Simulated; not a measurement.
# The valence band of GdTiSi as photoemission sees it, part 5 of 5

What would valence photoemission of GdTiSi look like, and what sets its shape?

DFT, PBEsol, plane-wave PAW, default files, scalar-relativistic (the session's first sound run).

So far. Step 4 (Antiparallel moments): Of the bands kept, 4 cross the Fermi level on this path, both spins counted. Step 7 (With r²SCAN): Of the bands kept, 6 cross the Fermi level on this path, both spins counted.

## (9) Other settings: kpoints.mp_grid.grid = [12, 12, 9]

This step: DFT, PBEsol, plane-wave PAW, default files, scalar-relativistic; changed: kpoints.mp_grid.grid = [12, 12, 9].

Some settings are changed to see whether the read-outs move.

input.yaml reads:

```yaml
crystal:
  lattice:
    - [4.046, 0.0, 0.0]
    - [0.0, 4.046, 0.0]
    - [0.0, 0.0, 7.64]
  atoms:
    - { symbol: Gd, position: [0.0, 0.5, 0.349], spin: 7.0 }
    - { symbol: Gd, position: [0.5, 0.0, 0.651], spin: 7.0 }
    - { symbol: Ti, position: [0.5, 0.5, 0.0], spin: 1.0 }
    - { symbol: Ti, position: [0.0, 0.0, 0.0], spin: 1.0 }
    - { symbol: Si, position: [0.0, 0.5, 0.756] }
    - { symbol: Si, position: [0.5, 0.0, 0.244] }
magnetization:
  spin_polarized: true
kpoints:
  mp_grid: { grid: [12, 12, 9] }
scf:
  occupations: { method: fermi_dirac, width: 0.05 }
  n_extra_bands: 16
hamiltonian:
  xc: pbesol
  pseudopotentials: { kind: paw }
output:
  forces: true
  stress: true
  dos:
    projected: true
    de: 0.05
    e_range: [-30, 12]
    nscf_kmesh: { grid: [14, 14, 8] }
```

Started as:

```console
> dft run input.yaml --threads 4 --pin off --max-ram 8192MiB --backend cpu --events-out ev --progress --plain --runs-dir out
```

Numbers of over 12 decimals in the logs are rounded to 6 here.

Log:

```text
[...]
Crystal: 6 atoms, lattice volume = 125.068 Å³
Basis set: ecut = 420 eV, 2457 PW (Γ), exchange–correlation on 60×60×108 points (8 copies of the dense FFT grid, shifted against one another)
Bands: 50, of which v1, the nominal top of the filled ones, is band 34 counted from 1 (33 counted from 0)
Symmetry: 16 space group operations
[...]
k-points: 140 of 1296
[...]
Starting moments: Σ|m| = 16 μB on 4 of 6 sites
[...]
SCF iter   1: F=—  HF=-24651.425350 eV  |F-HF|=—  |Δ(HF+E_count)|=         —  Δρ=3.71e-2 (↑3.71e-2 ↓3.40e-2)  dr2=6.25e0  dr2_m=8.25e-1  M=14.536 μB ∫|m|=14.682 μB  β_m=0.30  ethr=3.10e-3  ⟨swp⟩=6.6  Hψ=59847  notcnv=0  defer=1
[...]
SCF iter  13: F=-24650.756869 eV  HF=-24650.756869 eV  |F-HF|=4.62e-9  |Δ(HF+E_count)|=   1.91e-8  Δρ=1.05e-6 (↑7.37e-7 ↓1.05e-6)  dr2=5.64e-9  dr2_m=2.46e-10  M=13.981 μB ∫|m|=16.015 μB  ethr=1.28e-10  ⟨swp⟩=11.3  Hψ=62952  notcnv=0
SCF 1 converged in 13 iterations: F = -24650.756869 eV  dr2 = 5.64e-9
[...]
SCF converged after 13 iterations
Magnetization: 13.9809 μB (40.9905 up, 27.0095 down)
Absolute magnetization: 16.0157 μB (∫|ρ↑−ρ↓|, with the PAW one-centre terms)
[...]
Per-site moments (μB) at R_I (Å): [(7.108259, 1.225658), (7.108259, 1.225658), (-0.379157, 1.134759), (-0.379157, 1.134759), (-0.029948, 1.134759), (-0.029948, 1.134759)]
Free energy (F): -24650.756869 eV
[...]
Internal energy: -24650.715754 eV  (E = F + TS)
E sigma→0 (E₀):  -24650.736312 eV
Entropy (-TS):   -0.041115 eV (-6.853 meV/atom)
Fermi energy:    12.048678 eV
[...]
--- Forces (eV/Å), atoms counted from 1 ---
  atom   1  Gd     0.00000000     0.00000000    -0.15690583
  atom   2  Gd     0.00000000     0.00000000     0.15690583
  atom   3  Ti     0.00000000     0.00000000    -0.00000000
  atom   4  Ti     0.00000000     0.00000000     0.00000000
  atom   5  Si     0.00000000     0.00000000     0.69897372
  atom   6  Si     0.00000000     0.00000000    -0.69897372
  max |Σ_I F_I| component: 0.00e0 eV/Å
--- Stress (GPa, compression-positive) ---
       -3.560118       0.000000       0.000000
        0.000000      -3.560118       0.000000
        0.000000       0.000000      -3.428217
  P = ⅓ Tr σ = -3.5162 GPa (-35.162 kbar)
--- Band table (eV; the first three rows and the last of 280) ---
  k-point 0 ↑: bands = [... 30 lower, 7.9689, 7.9800, 8.0990, 9.7934, 10.5794, 10.5794, 10.6659, 11.0609, ... 12 higher]
  k-point 1 ↑: bands = [... 30 lower, 7.9691, 7.9797, 8.0989, 9.7049, 10.5896, 10.5896, 10.6951, 11.1163, ... 12 higher]
  k-point 2 ↑: bands = [... 30 lower, 7.9696, 7.9789, 8.1158, 9.4852, 10.6167, 10.6167, 10.7789, 11.2787, ... 12 higher]
  k-point 139 ↓: bands = [... 30 lower, 13.0197, 13.0197, 13.1230, 13.1230, 13.1403, 13.1403, 13.1500, 13.1500, ... 12 higher]
```

The job ended after 64 s (4 threads of Arm Neoverse V2, shared host; peak memory 1.4 GiB; 4.1 min of CPU time).

Numbers from this step:

```
free energy                                    : -24650.7569 eV
energy at zero smearing                        : -24650.7363 eV
smearing term TS                               : 0.04112 eV
Fermi energy                                   : 12.05 eV
magnetization                                  : 13.98 μB
absolute magnetization                         : 16.02 μB
site moments                                   : 7.108, 7.108, -0.3792, -0.3792, -0.02995, -0.02995 μB
pressure                                       : -3.516 GPa
share of occupied states in no projected shell : 0.0069 of the occupied states in the window
DOS at the Fermi level                         : 4.663 states/eV/cell
```

The DOS has structure finer than the step of the table below, so its rows give means over 1 eV, whole bins alone (the curve runs from -23.6 to 1.77 eV). Peaks (eV: height): total -21.9: 20.9, -19.5: 21.5, -4.1: 126, 1.1: 46.9; Gd 4f -4.1: 125, 1.1: 42.4; Ti 3d -1.5: 3.22, -0.5: 6.17, 0.2: 3.13, 0.7: 3.40; Si 3p -3.3: 1.87, -1.4: 6.07, -0.4: 1.26; Gd 5d -6.9: 1.99, -1.5: 2.31, -0.4: 3.40, 0.7: 3.16.

* holds the states left over by the projection beside any projected weight of its own, shared among the starred shells. The DOS by E, zero at the Fermi level; means over each step; 7 of 11 lines; values in states/eV/cell:

| E (eV) | total | Gd 4f | Ti 3d | Si 3p | Gd 5d | Si 3s | Ti 4s |
| --- | --- | --- | --- | --- | --- | --- | --- |
| -23 | 0 | 0 | 0 | 0 | 0 | 0 | 0 |
| -22 | 6.00 | 1.7e-4 | 0.00733 | 0.0607 | 0.0221 | 0.0127 | 0.0117 |
| -21 | 0 | 0 | 0 | 0 | 0 | 0 | 0 |
| -20 | 5.20 | 1.9e-4 | 0.00844 | 0.0757 | 0.0255 | 0.0185 | 0.0144 |
| -19 | 0.805 | 0 | 0.00141 | 0.00455 | 0.00216 | 7.2e-4 | 0.00175 |
| -18 | 0 | 0 | 0 | 0 | 0 | 0 | 0 |
| -17 | 0 | 0 | 0 | 0 | 0 | 0 | 0 |
| -16 | 0 | 0 | 0 | 0 | 0 | 0 | 0 |
| -15 | 0 | 0 | 0 | 0 | 0 | 0 | 0 |
| -14 | 0 | 0 | 0 | 0 | 0 | 0 | 0 |
| -13 | 0 | 0 | 0 | 0 | 0 | 0 | 0 |
| -12 | 0 | 0 | 0 | 0 | 0 | 0 | 0 |
| -11 | 0 | 0 | 0 | 0 | 0 | 0 | 0 |
| -10 | 0 | 0 | 0 | 0 | 0 | 0 | 0 |
| -9 | 0.00587 | 0 | 1.9e-5 | 1.7e-5 | 3.3e-5 | 0.00223 | 0.00165 |
| -8 | 0.780 | 0.00193 | 0.0120 | 0.0126 | 0.0320 | 0.359 | 0.187 |
| -7 | 3.21 | 0.0171 | 0.204 | 0.0391 | 0.466 | 1.98 | 0.236 |
| -6 | 0 | 0 | 0 | 0 | 0 | 0 | 0 |
| -5 | 0 | 0 | 0 | 0 | 0 | 0 | 0 |
| -4 | 14.7 | 13.9 | 0.0762 | 0.351 | 0.160 | 0.0207 | 0.113 |
| -3 | 3.25 | 0.0664 | 0.491 | 1.33 | 0.529 | 0.0919 | 0.412 |
| -2 | 5.18 | 0.0655 | 1.15 | 2.45 | 1.03 | 0.0479 | 0.169 |
| -1 | 4.51 | 0.0692 | 1.60 | 1.43 | 1.10 | 0.0218 | 0.0652 |
| 0 | 6.74 | 0.209 | 3.58 | 0.622 | 1.77 | 0.0384 | 0.112 |
| 1 | 17.7 | 12.9 | 2.42 | 0.251 | 1.70 | 0.0229 | 0.0599 |

Simulated valence spectra by photon energy, shown to 13 eV, since a deeper line would dwarf them at some energies; the 100 % can be that line's tail at the edge; this run's widths, added to any smearing of the DOS itself: Gaussian 0.1 eV, Lorentzian 0.2 eV. Table of intensity by binding energy, zero at the Fermi level; values in % of the maximum within 13 eV:

| binding energy (eV) | 21.2 eV | 40.8 eV | 1253.6 eV | 1486.7 eV | 5950 eV |
| --- | --- | --- | --- | --- | --- |
| -1.0 | 1.54 | 1.59 | 0.0915 | 0.0978 | 0.256 |
| -0.5 | 3.79 | 3.91 | 0.163 | 0.177 | 0.521 |
| 0.0 | 34.6 | 36.4 | 1.02 | 1.13 | 3.81 |
| 0.5 | 93.6 | 93.7 | 2.45 | 2.80 | 11.0 |
| 1.0 | 22.7 | 21.3 | 0.831 | 0.933 | 3.28 |
| 1.5 | 56.6 | 53.5 | 2.02 | 2.28 | 8.06 |
| 2.0 | 28.2 | 25.5 | 1.28 | 1.44 | 5.05 |
| 2.5 | 16.0 | 15.5 | 1.09 | 1.18 | 3.52 |
| 3.0 | 18.4 | 17.7 | 1.81 | 1.93 | 5.32 |
| 3.5 | 15.0 | 14.6 | 4.16 | 4.28 | 7.61 |
| 4.0 | 11.8 | 61.3 | 60.4 | 60.4 | 60.7 |
| 4.5 | 2.30 | 9.63 | 9.03 | 9.03 | 9.22 |
| 5.0 | 0.829 | 2.11 | 1.64 | 1.65 | 1.81 |
| 5.5 | 0.611 | 1.11 | 0.686 | 0.692 | 0.884 |
| 6.0 | 0.713 | 0.929 | 0.403 | 0.414 | 0.733 |
| 6.5 | 2.15 | 1.99 | 0.408 | 0.449 | 1.61 |
| 7.0 | 19.0 | 15.7 | 1.93 | 2.31 | 13.1 |
| 7.5 | 4.23 | 4.00 | 0.660 | 0.784 | 4.66 |
| 8.0 | 1.25 | 1.41 | 0.310 | 0.363 | 2.16 |
| 8.5 | 0.397 | 0.490 | 0.129 | 0.144 | 0.674 |
| 9.0 | 0.210 | 0.261 | 0.0744 | 0.0797 | 0.261 |
| 9.5 | 0.150 | 0.199 | 0.0581 | 0.0618 | 0.196 |
| 10.0 | 0.117 | 0.165 | 0.0481 | 0.0512 | 0.169 |
| 10.5 | 0.0959 | 0.144 | 0.0412 | 0.0441 | 0.157 |
| 11.0 | 0.0809 | 0.131 | 0.0362 | 0.0390 | 0.152 |
| 11.5 | - | 0.121 | 0.0326 | 0.0353 | 0.153 |
| 12.0 | - | 0.116 | 0.0298 | 0.0327 | 0.159 |
| 12.5 | - | 0.113 | 0.0279 | 0.0310 | 0.169 |

Spectra as before, but with a recipe of its own (widths, and in some runs the light), which changes peak heights and what is resolved: Gaussian 0.1 eV, Lorentzian 0.2 eV plus 0 times the binding energy, unpolarised light, analyser at 45°, Fermi edge at 77 K; some photon energies differ too.

The two runs compared:

| quantity | this run | base run | difference |
| --- | --- | --- | --- |
| DOS at the Fermi level (states/eV/cell) | 4.6628 | 4.6255 | 0.0373 |

The free energy moves by 0.1 meV an atom against the base run, the DOS at the Fermi level from 4.63 to 4.66 states/eV.

## (10) What came out

```json
{"least gap on the mesh and the path": "under 0.05 eV or none", "strongest listed peak within 13 eV of the zero, at 1486.7 eV": "4.1 eV binding, mostly Gd 4f", "strongest listed peak within 13 eV of the zero, at 21.2 eV": "0.4 eV binding, mostly Gd 5d", "Gd 4f centre of the filled part": "-4.07 eV (7.1 states an atom)", "Ti 3d centre of the filled part": "-1.35 eV (2.9 states an atom)", "PBEsol (64 s on 4 threads)": "no clear gap, highest Al Kα peak within 13 eV at 4.1 eV (Gd 4f)", "spin–orbit (7.9 min on 4 threads)": "no clear gap, highest Al Kα peak within 13 eV at 4.0 eV (Gd 4f)", "antiparallel start, ending at a net 0.0 μB (2.5 min on 4 threads)": "no clear gap, highest Al Kα peak within 13 eV at 4.1 eV (Gd 4f)", "+U (82 s on 4 threads)": "no clear gap, highest Al Kα peak within 13 eV at 7.9 eV (Gd 4f)", "LDA (48 s on 4 threads)": "no clear gap, highest Al Kα peak within 13 eV at 4.0 eV (Gd 4f)", "r²SCAN (1.8 min on 4 threads)": "no clear gap, highest Al Kα peak within 13 eV at 4.8 eV (Gd 4f)", "other settings (64 s on 4 threads)": "no clear gap, highest Al Kα peak within 13 eV at 4.1 eV (Gd 4f)"}
```

GdTiSi is without a gap at the base level, and its valence spectrum changes with photon energy as the shells' cross sections do. At 21.2 eV the valence spectrum has its highest listed peaks within 10.8 eV at 0.4 eV (Gd 5d) and 1.5 eV (Gd 5d). At 1486.7 eV the valence spectrum has its highest listed peak within 13 eV at 4.1 eV (Gd 4f). The shell named is the one with most of the intensity, cross sections included, not always the one with most states there. At 21.2 eV the area is led by Gd 5d (54 %), at 9251.7 eV by Gd 5p (89 %), a shell that the model's window at 21.2 eV leaves out. Kohn–Sham levels aren't quasiparticle energies, so peak positions are approximate. Each run has its own recipe for the spectra (widths, photon energies, in some runs the light), so peak heights and places can differ between runs for that reason too. The state is magnetic, reached from one typed start. Band theory can't give the multiplets or the screened and unscreened peaks that open f shells show in photoemission, so the f part is a rough guide.

[Logs are printed without paths, hosts, clocks, repeated set-up lines and the standing remarks that a program may print on its own settings, such as how far it seeks lower states.]

[Hosts, paths, dates, database ids (printed as entryN), source tags and the programs' standing remarks are cut or masked in the printed files.]

[Maps of the electrostatic potential energy from the program leave out the sawtooth potential of an applied field or a dipole correction, so their vacuum need not be flat; work functions include it.]

[Peak lists hold at most the 14 tallest peaks of each spectrum; further lines can be left out.]
